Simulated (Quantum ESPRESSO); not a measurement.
# TlBr (Pm-3m): zone-centre phonons

Which modes does TlBr (Pm-3m) have at the zone centre?

Main program and level: Quantum ESPRESSO 7.5; DFT LDA, scalar-relativistic, plane waves, PseudoDojo norm-conserving pseudopotentials.

Report form: the programs' logs are mostly left out.

## Step 1: Set-up

The structure is cubic, space group Pm-3m (No. 221). Conventional cell: a = 3.980 Å, b = 3.980 Å, c = 3.980 Å, α = 90.00°, β = 90.00°, γ = 90.00°. Nearest to Tl lie 8 Br at 3.45 Å. Nearest to Br lie 8 Tl at 3.45 Å. Farther neighbours and most contacts between anions are not listed.

## Step 2: A first look

Before anything dear is run, a loose run with smearing shows whether this is a metal and how far the cell is from rest.

probe.in reads:

```
 &control
    calculation='scf',
    prefix='x',
    outdir='./tmp',
    pseudo_dir='./pseudo',
    tprnfor=.true.,
    tstress=.true.,
    verbosity='high',
 /
 &system
    ibrav=0,
    nat=2,
    ntyp=2,
    ecutwfc=62.0,
    occupations='smearing',
    smearing='gaussian',
    degauss=0.01,
 /
 &electrons
    conv_thr=1.0d-07,
    mixing_beta=0.7,
    electron_maxstep=100,
 /
ATOMIC_SPECIES
 Tl    204.3800  Tl.upf
 Br     79.9040  Br.upf
CELL_PARAMETERS angstrom
     3.980000000    0.000000000    0.000000000
     0.000000000    3.980000000    0.000000000
     0.000000000    0.000000000    3.980000000
ATOMIC_POSITIONS crystal
 Tl     0.000000000   0.000000000   0.000000000
 Br     0.500000000   0.500000000   0.500000000
K_POINTS automatic
 4 4 4 0 0 0
```

Command:

```sh
$ OMP_NUM_THREADS=1 mpirun -n 4 pw.x -nk 4 -in probe.in > probe.out
```

Wall time 9 s (4 MPI ranks of Intel Xeon at 2.50GHz (Skylake/Cascade Lake), shared host); 26 s of CPU time.

This step gave:

```
volume per atom   : 31.52 Å³
pressure          : -2.643 GPa
gap on the k-mesh : 1.665 eV
```

A gap of 1.7 eV opens on this mesh, so the crystal is taken as an insulator; the start stands at -2.6 GPa.

## Step 3: Relaxation

The relaxation runs at a cutoff a fifth above that of the response, since stress converges more slowly with the basis than frequencies do. Forces and stress are brought to rest with tight thresholds.

relax.in reads:

```
 &control
    calculation='vc-relax',
    prefix='x',
    outdir='./tmp',
    pseudo_dir='./pseudo',
    tprnfor=.true.,
    tstress=.true.,
    forc_conv_thr=2.0d-05,
    etot_conv_thr=1.0d-07,
    nstep=40,
 /
 &system
    ibrav=0,
    nat=2,
    ntyp=2,
    ecutwfc=74,
    occupations='fixed',
    nbnd=12,
 /
 &electrons
    conv_thr=1.0d-11,
    mixing_beta=0.7,
    electron_maxstep=100,
 /
 &ions
 /
 &cell
    press_conv_thr=0.2,
 /
ATOMIC_SPECIES
 Tl    204.3800  Tl.upf
 Br     79.9040  Br.upf
CELL_PARAMETERS angstrom
     3.980000000    0.000000000    0.000000000
     0.000000000    3.980000000    0.000000000
     0.000000000    0.000000000    3.980000000
ATOMIC_POSITIONS crystal
 Tl     0.000000000   0.000000000   0.000000000
 Br     0.500000000   0.500000000   0.500000000
K_POINTS automatic
 6 6 6 0 0 0
```

Command:

```sh
$ OMP_NUM_THREADS=1 mpirun -n 4 pw.x -nk 4 -in relax.in > relax.out
```

Wall time 3 min (4 MPI ranks); 8.7 min of CPU time.

Relaxation path:

| step | energy less that of the first step (eV) | largest force (eV/Å) | pressure (GPa) | volume (Å³) |
| --- | --- | --- | --- | --- |
| 1 | 0.0000 | 0.0000 | -2.76 | 63.04 |
| 2 | -0.0145 | 0.0000 | -2.49 | 62.16 |
| 3 | -0.0331 | 0.0000 | -2.04 | 60.85 |
| 4 | -0.0530 | 0.0000 | -1.24 | 58.92 |
| 5 | -0.0622 | 0.0000 | 0.24 | 56.16 |
| 6 | -0.0625 | 0.0000 | -0.02 | 56.60 |
| 7 | -0.0625 | 0.0000 | 0.00 | 56.56 |
| 8 | -0.0625 | 0.0000 | 0.00 | 56.56 |
| 9 | -0.0625 | 0.0000 | 0.00 | 56.56 |

| conventional cell, symmetrised | before | after | change |
| --- | --- | --- | --- |
| a (Å) | 3.980 | 3.839 | -3.6 % |
| b (Å) | 3.980 | 3.839 | -3.6 % |
| c (Å) | 3.980 | 3.839 | -3.6 % |
| volume (Å³/atom) | 31.52 | 28.28 | -10.3 % |

Final coordinates:

```
CELL_PARAMETERS angstrom
3.83859 0.00000 0.00000
0.00000 3.83859 0.00000
0.00000 0.00000 3.83859
ATOMIC_POSITIONS crystal
Tl 0.00000 0.00000 0.00000
Br 0.50000 0.50000 0.50000
```

The last row of the table of steps is pw.x's closing run on a basis chosen anew for the final cell, so its energy can jump.

This step gave:

| Quantity | Value |
| --- | --- |
| volume per atom | 28.28 Å³ |
| pressure | 0.001 GPa |
| gap on the k-mesh | 1.370 eV |

The volume changes by -10.3 % from the cell with which this run began.

## Step 4: Self-consistent run for the response

Perturbation theory inherits every error of the wavefunctions, so the threshold is set near the limit of the arithmetic. With a gap, occupations are fixed, which also allows the response to an electric field.

scf.in reads:

```
 &control
    calculation='scf',
    prefix='x',
    outdir='./tmp',
    pseudo_dir='./pseudo',
    tprnfor=.true.,
    tstress=.true.,
 /
 &system
    ibrav=0,
    nat=2,
    ntyp=2,
    ecutwfc=62.0,
    occupations='fixed',
    nbnd=12,
 /
 &electrons
    conv_thr=1.0d-12,
    mixing_beta=0.7,
    electron_maxstep=100,
 /
ATOMIC_SPECIES
 Tl    204.3800  Tl.upf
 Br     79.9040  Br.upf
CELL_PARAMETERS angstrom
     3.838590013    0.000000000    0.000000000
     0.000000000    3.838590013    0.000000000
     0.000000000    0.000000000    3.838590013
ATOMIC_POSITIONS crystal
 Tl     0.000000000   0.000000000   0.000000000
 Br     0.500000000   0.500000000   0.500000000
K_POINTS automatic
 6 6 6 0 0 0
```

Command:

```sh
$ OMP_NUM_THREADS=1 mpirun -n 4 pw.x -nk 4 -in scf.in > scf.out
```

Run time: 16 s. Hardware: 4 MPI ranks.

Numbers from this step:

```
pressure : -0.016 GPa
```

The cell stands at -0.016 GPa, close enough for phonons.

## Step 5: Linear response at Γ

At q = 0 one unit cell holds all displacements; symmetry groups them into irreducible representations that are solved one by one. The response to a field gives ε∞ and the Born charges, which polar modes need.

ph.in reads:

```
phonons
 &inputph
    prefix='x',
    outdir='./tmp',
    fildyn='g.dyn',
    tr2_ph=1.0d-18,
    epsil=.true.,
 /
0.000000000000 0.000000000000 0.000000000000
```

Command:

```sh
$ OMP_NUM_THREADS=1 mpirun -n 4 ph.x -nk 4 -in ph.in > ph.out
```

Wall time 3.3 min (4 MPI ranks).

This step gave:

* miss of the charge sum rule: 0.04467 e
* largest acoustic frequency at the zone centre before the sum rule: -1.45 cm⁻¹
* highest optical zone-centre mode (no LO-TO term): 47.16 cm⁻¹
* lowest optical zone-centre mode: 47.16 cm⁻¹
* mean high-frequency dielectric constant: 7.764
* largest Born charge in size (third of the trace): 2.232 e

Born charge (rows field, columns displacement), before the sum rule (e), principal values of the symmetric part by kind of site:

| atom | atoms with these values | low | middle | high | mean |
| --- | --- | --- | --- | --- | --- |
| Tl1 | 1 | 2.19 | 2.19 | 2.19 | 2.19 |
| Br2 | 1 | -2.23 | -2.23 | -2.23 | -2.23 |

In full for Tl1:

```
2.19 0.00 0.00
0.00 2.19 0.00
0.00 0.00 2.19
```

High-frequency dielectric tensor:

```
7.76 0.00 0.00
0.00 7.76 0.00
0.00 0.00 7.76
```

The acoustic modes at Γ come out as far as 1.4 cm⁻¹ from zero, where they should vanish, a small numerical error; the Born charges miss their sum rule by 0.045 e, which is fair.

## Step 6: Modes with the sum rule

A rigid shift of the crystal must cost nothing, but grids and finite bases break this; the acoustic sum rule is imposed before the matrix is diagonalised again. With Born charges the intensities follow, and the static dielectric tensor.

dynmat.in reads:

```
 &input
    fildyn='g.dyn',
    asr='simple',
    fileig='dynmat.eig',
    lperm=.true.,
 /
```

Command:

```sh
$ dynmat.x -in dynmat.in > dynmat.out
```

Elapsed: 0.81 s, on 1 thread.

This step gave:

| Quantity | Value |
| --- | --- |
| highest optical zone-centre mode (no LO-TO term) | 47.17 cm⁻¹ |
| lowest optical zone-centre mode | 47.17 cm⁻¹ |
| mean static dielectric constant | 40.98 |

Unit eigenvectors of the mass-weighted matrix after the sum rule; no LO-TO term. Modes at Γ, with each element's share of the kinetic energy:

| mode | frequency (cm⁻¹) | symmetry | Tl % | Br % |
| --- | --- | --- | --- | --- |
| 1 | 0.0 | acoustic | 72 | 28 |
| 2 | 0.0 | acoustic | 72 | 28 |
| 3 | 0.0 | acoustic | 72 | 28 |
| 4 | 47.2 | T1u | 28 | 72 |
| 5 | 47.2 | T1u | 28 | 72 |
| 6 | 47.2 | T1u | 28 | 72 |

Displacements in mode 5 (47.2 cm⁻¹), the largest set to 1:
```
Tl1  0.00  0.00 -0.39
Br2  0.00  0.00  1.00
```

Degenerate modes summed, no LO-TO term. Infrared lines, with heights relative to the strongest:

| position (cm⁻¹) | lines merged | label | IR intensity, relative |
| --- | --- | --- | --- |
| 47 | 3 | T1u | 100 |

Static dielectric tensor (ions relaxed, fixed cell):

```
40.98  0.00  0.00
 0.00 40.98  0.00
 0.00  0.00 40.98
```

The rule moves no optical mode by more than 0.1 cm⁻¹.

## Step 7: The LO-TO splitting (1 0 0)

A longitudinal polar mode sets up a macroscopic field that stiffens it; the term hangs on the direction from which q goes to zero.

dynmat.in reads:

```
 &input
    fildyn='g.dyn',
    asr='simple',
    fileig='dynmat.eig',
    q(1)=1.0,
    q(2)=0.0,
    q(3)=0.0,
 /
```

Command:

```sh
$ dynmat.x -in dynmat.in > dynmat.out
```

It took 0.76 s on 1 thread.

Read from the output:

```yaml
highest_mode_moved_by_the_lo_to_term: 108.4 cm⁻¹
```

Zone-centre frequencies as printed; negative means imaginary. Modes:

| mode | frequency (cm⁻¹) |
| --- | --- |
| 1 | 0 |
| 2 | 0 |
| 3 | 0 |
| 4 | 47.17 |
| 5 | 47.17 |
| 6 | 108.4 |

The field moves one mode, from 47 to 108 cm⁻¹; the others stay.

## Step 8: What came out

* space group after relaxation: Pm-3m
* volume per atom: 28.3 Å³
* gap on the k-mesh: 1.37 eV
* highest optical zone-centre mode (no LO-TO term): 47.2 cm⁻¹
* highest mode moved by the LO-TO term: 108.4 cm⁻¹
* mean high-frequency dielectric constant: 7.76
* largest Born charge in size (third of the trace): 2.23 e
* mean static dielectric constant: 41.0
* imaginary optical modes at the zone centre (no q mesh in this session): none

What this shows: At the LDA level the optical modes of TlBr (Pm-3m) at the zone centre (no LO-TO term) lie at 47 cm⁻¹. Along the directions run, the highest mode that the macroscopic field moves lies at 108 cm⁻¹. Lattice motion raises the mean dielectric constant from 7.764 to 40.98. The Born charge of Br is -2.232 e against a formal charge of -1: displacements drive charge along the bonds, a mark of mixed ionic and covalent bonding and of large LO-TO splittings. The Lyddane-Sachs-Teller relation holds: (ωLO/ωTO)² is 5.28 and ε₀/ε∞ is 5.28. Left out of this account: PBE with PseudoDojo NC, since it is gradient-corrected and no frozen-mode check or second program bears its response out; PBEsol with PseudoDojo NC, since it is gradient-corrected and no frozen-mode check or second program bears its response out. What is said of the levels holds for those shown. These are harmonic frequencies at zero temperature: anharmonic shifts and linewidths and thermal expansion are left out. Spin-orbit coupling is left out, which can matter for the heavy elements here.

[Host names and launcher messages were left out of these logs when they were recorded.]

[Logs are printed without paths, hosts, clocks, repeated set-up lines and the standing remarks that a program may print on its own settings, such as how far it seeks lower states.]

[Hosts, paths, dates, database ids (printed as entryN), source tags and the programs' standing remarks are cut or masked in the printed files.]
